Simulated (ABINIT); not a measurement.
# Quasiparticle gap of In2S3 (R-3c) in ABINIT

How does a plane-wave GW calculation on In2S3 (R-3c) run from the first input to the gap?

Program: ABINIT 10.8.3. Level of theory: PBEsol and many-body steps on it, plane waves. Results are calculated unless marked as measured.

### Step 1. The structure

Symmetry: R-3c, No. 167, trigonal system. Conventional cell: a = 6.561 Å, b = 6.561 Å, c = 17.570 Å, α = 90.00°, β = 90.00°, γ = 120.00°. In has 6 S at 2.51 to 2.75 Å nearest. Nearest to S lie 4 In at 2.51 to 2.75 Å. Farther neighbours and most contacts between anions are not listed.

The cell and positions come from the Crystallography Open Database and are kept as given unless a step says otherwise.

### Step 2. Ground state

This step: ABINIT 10.8.3; DFT, PBEsol, plane waves, norm-conserving pseudopotentials.

The ground-state density comes first.

File run.abi:

```
acell 3*1.0 Angstrom
rprim 
  3.280500000020 1.893997558088 5.856666666700
  -3.280500000020 1.893997558088 5.856666666700
  0.000000000000 -3.787995116177 5.856666666700
ntypat 2
znucl 49 16
natom 10
typat 1 1 1 1 2 2 2 2 2 2
xred 
  0.355000000000 0.355000000000 0.355000000000
  0.145000000000 0.145000000000 0.145000000000
  0.645000000000 0.645000000000 0.645000000000
  0.855000000000 0.855000000000 0.855000000000
  0.560000000000 0.940000000000 0.250000000000
  0.250000000000 0.560000000000 0.940000000000
  0.940000000000 0.250000000000 0.560000000000
  0.440000000000 0.060000000000 0.750000000000
  0.750000000000 0.440000000000 0.060000000000
  0.060000000000 0.750000000000 0.440000000000
pp_dirpath "pseudos"
pseudos "In.upf, S.upf"
ecut 33
ngkpt 4 4 4
nshiftk 1
shiftk 0 0 0
kptopt 1
chksymbreak 0
nband 69
occopt 1
tolvrs 1e-10
nstep 60
prtwf 0
optforces 0
optstress 0
indata_prefix "in"
outdata_prefix "out"
tmpdata_prefix "tmp"
```

The run is started by

```sh
$ OMP_NUM_THREADS=1 mpirun -n 4 abinit run.abi > log
```

Numbers of over 12 decimals in the logs are rounded to 6 here.

Output:

```text
.Version 10.8.3 of ABINIT. v10.8.2 released Aug 2026.

 Symmetries : space group R-3 c (#167); Bravais hR (rhombohedral)
================================================================================
 Values of the parameters that define the memory need of the present run
     intxc =       0    ionmov =       0      iscf =       7    lmnmax =       6
     lnmax =       6     mgfft =      72  mpssoang =       3    mqgrid =    3001
     natom =      10  nloc_mem =       1    nspden =       1   nspinor =       1
    nsppol =       1      nsym =      12    n1xccc =    2501    ntypat =       2
    occopt =       1   xclevel =       2
-    mband =          69        mffmem =           1         mkmem =           4
       mpw =       13354          nfft =      373248          nkpt =          13
================================================================================
  Rough estimation (10% accuracy) of disk space for files :
================================================================================

--------------------------------------------------------------------------------
------------- Echo of variables that govern the present computation ------------
--------------------------------------------------------------------------------
 -outvars: echo values of preprocessed input variables --------
            acell      1.8897261259E+00  1.8897261259E+00  1.8897261259E+00 Bohr

      chksymbreak           0
             ecut      3.30000000E+01 Hartree
-          fftalg         312

              ixc     -116133
              kpt      0.00000000E+00  0.00000000E+00  0.00000000E+00
                       2.50000000E-01  0.00000000E+00  0.00000000E+00
                       5.00000000E-01  0.00000000E+00  0.00000000E+00
                       2.50000000E-01  2.50000000E-01  0.00000000E+00
                       5.00000000E-01  2.50000000E-01  0.00000000E+00
                      -2.50000000E-01  2.50000000E-01  0.00000000E+00
                       5.00000000E-01  5.00000000E-01  0.00000000E+00
                       2.50000000E-01  2.50000000E-01  2.50000000E-01
                       5.00000000E-01  2.50000000E-01  2.50000000E-01
                      -2.50000000E-01  2.50000000E-01  2.50000000E-01
                       5.00000000E-01  5.00000000E-01  2.50000000E-01
[...]
kptrlatt        4    0    0      0    4    0      0    0    4
          kptrlen      4.95939724E+01
P           mkmem           4
            natom          10
            nband          69
            ngfft          72      72      72
             nkpt          13
            nstep          60
             nsym          12
           ntypat           2
              occ      2.000000  2.000000  2.000000  2.000000  2.000000  2.000000
                       2.000000  2.000000  2.000000  2.000000  2.000000  2.000000
                       2.000000  2.000000  2.000000  2.000000  2.000000  2.000000
                       2.000000  2.000000  2.000000  2.000000  2.000000  2.000000
                       2.000000  2.000000  2.000000  2.000000  2.000000  2.000000
                       2.000000  2.000000  2.000000  2.000000  2.000000  2.000000
                       2.000000  2.000000  2.000000  2.000000  2.000000  2.000000
                       2.000000  2.000000  2.000000  2.000000  2.000000  2.000000
                       2.000000  2.000000  2.000000  2.000000  2.000000  2.000000
                       2.000000  2.000000  2.000000  2.000000  2.000000  2.000000
                       0.000000  0.000000  0.000000  0.000000  0.000000  0.000000
[...]
optforces           0
        optstress           0
            prtwf           0
            rprim      3.2805000000E+00  1.8939975581E+00  5.8566666667E+00
[...]
spgroup         167

           tolvrs      1.00000000E-10

             xred      3.5500000000E-01  3.5500000000E-01  3.5500000000E-01
[...]
znucl       49.00000   16.00000

================================================================================

 chkinp: Checking input parameters for consistency.

================================================================================
== DATASET  1 ==================================================================
-   mpi_nproc: 4, omp_nthreads: 1 (-1 if OMP is not activated)

--- !DatasetInfo
iteration_state: {dtset: 1, }
dimensions: {natom: 10, nkpt: 13, mband: 69, nsppol: 1, nspinor: 1, nspden: 1, mpw: 13354, }
cutoff_energies: {ecut:  33.0, pawecutdg:  -1.0, }
electrons: {nelect:   1.20000000E+02, charge:   0.00000000E+00, occopt:   1.00000000E+00, tsmear:   1.00000000E-02, }

 Real(R)+Recip(G) space primitive vectors, cartesian coordinates (Bohr,Bohr^-1):
 R(1)=  6.1992466  3.5791367 11.0674960  G(1)=  0.0806550  0.0465662  0.0301182
 R(2)= -6.1992466  3.5791367 11.0674960  G(2)= -0.0806550  0.0465662  0.0301182
 R(3)=  0.0000000 -7.1582733 11.0674960  G(3)=  0.0000000 -0.0931323  0.0301182
 Unit cell volume ucvol=  1.4733903E+03 bohr^3
 Angles (23,13,12)=  5.61112126E+01  5.61112126E+01  5.61112126E+01 degrees

 getcut: wavevector=  0.0000  0.0000  0.0000  ngfft=  72  72  72
         ecut(hartree)=     33.000   => boxcut(ratio)=   2.11239

--- Pseudopotential description ------------------------------------------------
[...]
pspatm: atomic psp has been read  and splines computed

   2.25077285E+04                                ecore*ucvol(ha*bohr**3)
--------------------------------------------------------------------------------

_setup2: Arith. and geom. avg. npw (full set) are   13339.234   13339.222

================================================================================

--- !BeginCycle
iteration_state: {dtset: 1, }
solver: {iscf: 7, nstep: 60, nline: 4, wfoptalg: 0, }
tolerances: {tolvrs: 1.00E-10, }

     iter   Etot(hartree)      deltaE(h)  residm     vres2
 ETOT  1  -860.46956127943    -8.605E+02 2.767E-01 1.668E+03
 ETOT  2  -863.34440926280    -2.875E+00 2.393E-02 6.948E+02
 ETOT  3  -863.43244133312    -8.803E-02 2.317E-03 9.206E+00
 ETOT  4  -863.43326984582    -8.285E-04 1.688E-03 2.420E+00
 ETOT  5  -863.43352193398    -2.521E-04 1.356E-03 1.166E-01
 ETOT  6  -863.43353409523    -1.216E-05 5.853E-04 1.677E-02
 ETOT  7  -863.43353504700    -9.518E-07 4.704E-04 6.022E-04
 ETOT  8  -863.43353506847    -2.147E-08 1.927E-04 4.605E-05
 ETOT  9  -863.43353507080    -2.330E-09 2.248E-04 2.423E-06
 ETOT 10  -863.43353507101    -2.073E-10 1.347E-04 1.792E-08
 ETOT 11  -863.43353507100     1.012E-11 1.422E-04 8.828E-10
 ETOT 12  -863.43353507102    -1.990E-11 7.757E-05 9.086E-11

 At SCF step   12       vres2   =  9.09E-11 < tolvrs=  1.00E-10 =>converged.

--- !ResultsGS
iteration_state: {dtset: 1, }
comment   : Summary of ground state results
lattice_vectors:
- [  6.1992466,   3.5791367,  11.0674960, ]
- [ -6.1992466,   3.5791367,  11.0674960, ]
- [  0.0000000,  -7.1582733,  11.0674960, ]
lattice_lengths: [  13.18068,   13.18068,   13.18068, ]
lattice_angles: [ 56.111,  56.111,  56.111, ] # degrees, (23, 13, 12)
lattice_volume:   1.4733903E+03
convergence: {deltae: -1.990E-11, res2:  9.086E-11, residm:  7.757E-05, diffor:  0.000E+00, }
etotal    :  -8.63433535E+02
entropy   :   0.00000000E+00
fermie    :   1.74541597E-01
cartesian_stress_tensor: null
pressure_GPa: null
xred      :
- [  3.5500E-01,   3.5500E-01,   3.5500E-01, In]
- [  1.4500E-01,   1.4500E-01,   1.4500E-01, In]
- [  6.4500E-01,   6.4500E-01,   6.4500E-01, In]
- [  8.5500E-01,   8.5500E-01,   8.5500E-01, In]
- [  5.6000E-01,   9.4000E-01,   2.5000E-01,  S]
- [  2.5000E-01,   5.6000E-01,   9.4000E-01,  S]
- [  9.4000E-01,   2.5000E-01,   5.6000E-01,  S]
- [  4.4000E-01,   6.0000E-02,   7.5000E-01,  S]
- [  7.5000E-01,   4.4000E-01,   6.0000E-02,  S]
- [  6.0000E-02,   7.5000E-01,   4.4000E-01,  S]
cartesian_forces: null
force_length_stats: {min: null, max: null, mean: null, }

 Integrated electronic density in atomic spheres:
 ------------------------------------------------
 Atom  Sphere_radius  Integrated_density
[...]
================================================================================

 ----iterations are completed or convergence reached----

 Mean square residual over all n,k,spin=   28.557E-08; max=  77.574E-06
 reduced coordinates (array xred) for   10 atoms
[...]
0.250000000000      0.560000000000      0.940000000000
       0.940000000000      0.250000000000      0.560000000000
       0.440000000000      0.060000000000      0.750000000000
       0.750000000000      0.440000000000      0.060000000000
       0.060000000000      0.750000000000      0.440000000000
 rms dE/dt=  0.0000E+00; max dE/dt=  0.0000E+00; dE/dt below (all hartree)
    1       0.000000000000      0.000000000000      0.000000000000
    2       0.000000000000      0.000000000000      0.000000000000
    3       0.000000000000      0.000000000000      0.000000000000
    4       0.000000000000      0.000000000000      0.000000000000
    5       0.000000000000      0.000000000000      0.000000000000
    6       0.000000000000      0.000000000000      0.000000000000
    7       0.000000000000      0.000000000000      0.000000000000
    8       0.000000000000      0.000000000000      0.000000000000
    9       0.000000000000      0.000000000000      0.000000000000
   10       0.000000000000      0.000000000000      0.000000000000

 cartesian coordinates (angstrom) at end:
[...]
6     -1.016955    -2.026577    10.249167
    7      2.263545     0.132580    10.249167
    8      1.246590    -1.893998     7.320833
    9      1.016955     2.026577     7.320833
   10     -2.263545    -0.132580     7.320833
 length scales=  1.889726125908  1.889726125908  1.889726125908 bohr
              =  1.000000000000  1.000000000000  1.000000000000 angstroms
 prteigrs : about to open file out_EIG
 Fermi (or HOMO) energy (hartree) =   0.17454   Average Vxc (hartree)=  -0.37989
 Eigenvalues (hartree) for nkpt=  13  k points:
 kpt#   1, nband= 69, wtk=  0.01563, kpt=  0.0000  0.0000  0.0000 (reduced coord)
  -4.03236   -4.03234   -4.03233   -4.03233   -2.50820   -2.50820   -2.50819   -2.50818
  -2.50776   -2.50776   -2.50776   -2.50776   -2.50775   -2.50775   -2.50775   -2.50775
  -0.34647   -0.34647   -0.33800   -0.33800   -0.33155   -0.33155   -0.33029   -0.33029
  -0.32980   -0.32891   -0.32586   -0.32586   -0.32575   -0.32564   -0.32564   -0.32538
  -0.32538   -0.32414   -0.32414   -0.32371   -0.30938   -0.24711   -0.23567   -0.23567
  -0.21174   -0.21174   -0.06773   -0.04840    0.00204    0.01375    0.01375    0.04345
   0.06267    0.06267    0.06772    0.13388    0.13388    0.15636    0.15636    0.16239
   0.16239    0.16292    0.16660    0.16660    0.19223    0.25720    0.28985    0.35348
   0.35348    0.36680    0.36922    0.36922    0.37606
 prteigrs : prtvol=0 or 1, do not print more k-points.

--- !EnergyTerms
iteration_state     : {dtset: 1, }
comment             : Components of total free energy in Hartree
kinetic             :  2.94074527984027E+02
hartree             :  2.99041323877999E+02
xc                  : -1.30547562030156E+02
Ewald energy        : -4.54855236043673E+02
psp_core            :  1.52761478169782E+01
local_psp           : -8.27615768172409E+02
non_local_psp       : -5.88069685037838E+01
total_energy        : -8.63433535071018E+02
total_energy_eV     : -2.34952234205503E+04
band_energy         : -1.05579710687424E+02

== END DATASET(S) ==============================================================
================================================================================

 -outvars: echo values of variables after computation  --------
           etotal     -8.6343353507E+02
            nband          69
             nkpt          13
          spgroup         167
 [... the other variables as echoed above ...]

 Calculation completed.
```

The job ended after 8.1 min (4 MPI ranks of Intel Xeon Platinum 8259CL at 2.50GHz (Skylake/Cascade Lake), shared host; peak memory 0.8 GiB).

This step gave:

- total energy: -23495.2234 eV
- gap: 0.4814 eV
- k of the valence top: 0.25, 0, 0
- k of the conduction bottom: 0, 0, 0
- least direct gap: 0.6974 eV

The gap is indirect, with the least direct gap 0.22 eV higher.

(Part 1 of 3 ends here.)

[Paths, hosts, dates, memory and timing lines, banners, echoed tables and standing remarks are left out of the program output.]

[Logs are printed without paths, hosts, clocks, repeated set-up lines and the standing remarks that a program may print on its own settings, such as how far it seeks lower states.]

[Runs of the session that timed out or met a known fault of the program may be left out.]

[Hosts, paths, dates, database ids (printed as entryN), source tags and the programs' standing remarks are cut or masked in the printed files.]

[G0W0 gaps are taken among the corrected bands and points alone; a level outside them can change the order at an edge.]

[Where the unnamed code stands beside ABINIT at settings called matched, ABINIT's density can come from a denser mesh and the files from another edition; pairs whose starting gaps differed by over 0.03 eV were left out, so agreement reads better than it is.]
